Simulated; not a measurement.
Records of electronic-structure calculations.

```cif
data_agbr
_symmetry_space_group_name_H-M 'Fm-3m'
_symmetry_Int_Tables_number 225
_cell_length_a 5.7403
_cell_length_b 5.7403
_cell_length_c 5.7403
_cell_angle_alpha 90.000
_cell_angle_beta 90.000
_cell_angle_gamma 90.000
_cell_volume 189.15
loop_
_atom_site_label
_atom_site_type_symbol
_atom_site_symmetry_multiplicity
_atom_site_Wyckoff_symbol
_atom_site_fract_x
_atom_site_fract_y
_atom_site_fract_z
_atom_site_occupancy
Ag1 Ag 4 a 0.00000 0.00000 0.00000 1
Br1 Br 4 b 0.50000 0.00000 0.00000 1
_calc_subject 'Screened interactions in AgBr (Fm-3m)'
_calc_method 'DFT, PBE, plane waves, PAW (and 1 further level or step)'
_calc_program 'unnamed code'
_calc_settings_of_one_run 'cutoff 420 eV, 12×12×12 k-mesh, smearing width 0.08 eV, default PAW, coordination {"Ag": "octahedral"}, magnetic state non-magnetic by constraint, PAW set soft 2'
_calc_cost '2 runs, 8.7 min in all on 4 threads of Arm Neoverse V2, shared host (the runs of this entry)'
_calc_notes 'The database entry behind the starting cell differs from later determinations by our own check (about 0.6 % short of the room-temperature cell). The cell and positions come from the Crystallography Open Database and are kept as given unless a step says otherwise. Limits: no spin-orbit coupling.'
_calc_ag_d_anion_p 'U 5.88 eV, U′ 4.78 eV, J 0.55 eV, bare V 18.7 eV'
_calc_method 'constrained RPA on non-magnetic PBE, 6×6×6 mesh, static'
```

[Paths, hosts, dates, memory and timing lines, banners, echoed tables and standing remarks are left out of the program output.]

[Logs are printed without paths, hosts, clocks, repeated set-up lines and the standing remarks that a program may print on its own settings, such as how far it seeks lower states.]

[Runs of the session that timed out or met a known fault of the program may be left out.]

[Hosts, paths, dates, database ids (printed as entryN), source tags and the programs' standing remarks are cut or masked in the printed files.]
